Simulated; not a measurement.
# O_i (void) in AlN (P6_3mc): charge-transition levels and formation energies, part 2 of 2

Aim: at which Fermi levels does O_i (void) in AlN (P6_3mc) change its charge? The model is a cell of 72 host atoms with 1 O put in.

Place-levels on r2SCAN runs: charge-transition levels and formation energies with image-charge correction and potential alignment at the atomic sites; PAW set soft_1.

So far: Starting point; The runs of each charge state; Placing the levels, r2SCAN.

## (3) Placing the levels, r2SCAN (continued)

Levels between the charges placed, in eV above the valence top:

```tsv
	gap (eV)	(0/−1)	(−1/−2)
r2SCAN	4.88	3.56	2.01
```

Corrections by state:

```tsv
charge	moment (μB)	image terms and alignment (eV)	band filling (eV)	ε used	over the lowest of its charge, as the program ranks them, band filling apart (eV)
0	0.0	0.000	-	-	0.000
−1	1.0	0.137	-	principal values (8.15, 8.15, 9.65)	0.000
−2	0.0	0.775	-	principal values (8.15, 8.15, 9.65)	0.000
```

The charged structures listed were also run neutral, and place-levels reads from each pair, by the potential or the spins, how wide the charge is by which they differ; that can be the carrier of either run.

```tsv
charge	rms radius (Å)	spread where it is widest against the cell (Å)	wide from (Å)	reading
−1	2.4	1.51	1.40	wide
−2	3.2	1.77	1.40	wide
```

The neutral runs of these pairs need not share the spin of the lowest neutral state, and very wide values only mean spread over the cell.

From the program's caveats on the states, each cut to its opening words:

- charge 0: its displacements don't fall off away from the defect: farther atoms stand 0.02 Å off the host's places
- charge −1 (1 μB): it parts from the run at its places by a charge that spreads by about 1.5 Å along one vector (1.4 Å or more is wide), by the spins about the atoms, where the [...]
- charge −1 (1 μB): its displacements don't fall off away from the defect: farther atoms stand 0.029 Å off the host's places
- charge −1 (1 μB): flagged: stability check not made
- charge −2: it parts from the run at its places by a charge that spreads by about 1.8 Å along one vector (1.4 Å or more is wide), by its potential at epsilon [4.49, 4.49, [...]
- charge −2: its displacements don't fall off away from the defect: farther atoms stand 0.039 Å off the host's places

The host's formation energy from the elements is -1.627 eV per atom; it sets how far the chemical potentials can move.

Limit set by the element alone; other compounds of these elements are not counted. Chemical potentials from the elements' reference states: Al 0.00 eV, N -3.25 eV, O 0.00 eV. Formation energies (Al-rich), with the Fermi level at the valence top and at the conduction bottom (gap 4.88 eV):

```tsv
charge	at valence top (eV)	at conduction bottom (eV)	correction included (eV)
0	1.43	1.43	0.00
−1	5.00	0.12	0.14
−2	7.01	-2.75	0.77
```

```json
{"Fermi level (eV)": "0.00", "lowest formation energy (eV)": "1.43"}
{"Fermi level (eV)": "0.44", "lowest formation energy (eV)": "1.43"}
{"Fermi level (eV)": "0.89", "lowest formation energy (eV)": "1.43"}
{"Fermi level (eV)": "1.33", "lowest formation energy (eV)": "1.43"}
{"Fermi level (eV)": "1.77", "lowest formation energy (eV)": "1.43"}
{"Fermi level (eV)": "2.22", "lowest formation energy (eV)": "1.43"}
{"Fermi level (eV)": "2.66", "lowest formation energy (eV)": "1.43"}
{"Fermi level (eV)": "3.11", "lowest formation energy (eV)": "0.80"}
{"Fermi level (eV)": "3.55", "lowest formation energy (eV)": "-0.09"}
{"Fermi level (eV)": "3.99", "lowest formation energy (eV)": "-0.98"}
{"Fermi level (eV)": "4.43", "lowest formation energy (eV)": "-1.86"}
{"Fermi level (eV)": "4.88", "lowest formation energy (eV)": "-2.75"}
```

Limit set by the element alone; other compounds of these elements are not counted. Chemical potentials from the elements' reference states: N 0.00 eV, Al -3.25 eV, O 0.00 eV. Formation energy by charge state (N-rich; gap 4.88 eV):

```tsv
charge	at valence top (eV)	at conduction bottom (eV)	correction included (eV)
0	1.43	1.43	0.00
−1	5.00	0.12	0.14
−2	7.01	-2.75	0.77
```

Fermi level (eV), lowest formation energy (eV) and a bar from the least value:
```
     0.00       1.43 ##############################
     0.44       1.43 ##############################
     0.89       1.43 ##############################
     1.33       1.43 ##############################
     1.77       1.43 ##############################
     2.22       1.43 ##############################
     2.66       1.43 ##############################
     3.11       0.80 #########################
     3.55      -0.09 ###################
     3.99      -0.98 #############
     4.43      -1.86 ######
     4.88      -2.75
```

## (4) The same at the relaxations' own k-points

The relaxations' own energies give the levels at their sampling, for comparison.

levels.relax_mesh.yaml reads:

```yaml
host:
  run: host.relax.run
states: [qm2.relax.run, qm1_M1.relax.run, q0.relax.run]
chemical_potentials:
  O:
    energy: -565.989614
    dataset: <sha256 of the dataset>
```

Launch:

```
> dft place-levels levels.relax_mesh.yaml -- --threads 4 --pin off --max-ram 7536MiB
```

Output:

```text
[...]
formation energy of charge 0: +1.521 eV with the Fermi level at the valence edge
formation energy of charge -1: +5.017 eV with the Fermi level at the valence edge
formation energy of charge -2: +7.094 eV with the Fermi level at the valence edge
  edges by r2scan, gap 4.886 eV; the host is sampled to repeats of 13.64 Å
[... the lines on each state left out ...]
```

It took 0.14 s on 4 threads of Arm Neoverse V1, shared host.

Levels between neighbouring charges, in eV above the valence top:

```tsv
	gap (eV)	(0/−1)	(−1/−2)
one point at (¼, ¼, ¼)	4.89	3.50	2.08
a 2×2×2 shifted mesh	4.88	3.56	2.01
```

Going from one point at (¼, ¼, ¼) to a 2×2×2 shifted mesh moves the levels that carry no band-filling term by up to 0.06 eV and formation energies against the elements by up to 0.09 eV.

## (5) What came out

```yaml
gap_of_the_host: 4.88 eV (r2SCAN)
level_0_minus_1: 3.56 eV above the valence top, not a change between lowest states
level_minus_1_minus_2: 2.01 eV above the valence top, not a change between lowest states
level_0_minus_2: 2.79 eV above the valence top
lowest_of_the_charges_placed_just_above_the_valence_top_0p02_ev: 0
lowest_of_the_charges_placed_just_below_the_conduction_bottom_0p02_ev: −2
lowest_formation_energy_at_mid_gap_of_the_charges_run_al_rich: 1.43 eV
lowest_formation_energy_at_mid_gap_of_the_charges_run_n_rich: 1.43 eV
```

**Reading.** Of the charges placed (−2, −1 and 0), the lowest changes at 2.79 eV (0/−2) above the valence top, in a gap of 4.88 eV. (0/−2) passes over charge −1, which lies 0.77 eV above the two there; a lower structure or spin state of it, if missed, would change that. Charges above 0 and below −2 were not placed, so these runs say nothing of levels that involve them. States placed: 0 at 0 μB; −1 at 1 μB; −2 at 0 μB. Other spin states or structures, where not listed, weren't placed. At charge 0 the atom put in ends up to 1.6 Å from its starting place, so the name tells the start alone and the levels can join different sites. O is taken at its element; compounds, which aren't counted here, bound the chemical potentials and would shift these formation energies. Going from one point at (¼, ¼, ¼) to a 2×2×2 shifted mesh moves the levels that carry no band-filling term by up to 0.06 eV and formation energies against the elements by up to 0.09 eV. Keep in mind: r2SCAN makes the gap too small and tends to spread out bound carriers; where a gas molecule sets a chemical potential or the host's formation energy, its binding is uncorrected.

[Logs are printed without paths, hosts, clocks, repeated set-up lines and the standing remarks that a program may print on its own settings, such as how far it seeks lower states.]

[Hosts, paths, dates, database ids (printed as entryN), source tags and the programs' standing remarks are cut or masked in the printed files.]

[Where a table of states has a column of steps, it counts the stored structures, which are thinned; the runs took as many ionic steps or more.]

[A defect's name tells the site on which it was built; relaxed atoms can leave that site.]

[For some hosts the program warned that the k-mesh of the response run may be too coarse for force constants and the static dielectric constant; such warnings are not shown here.]
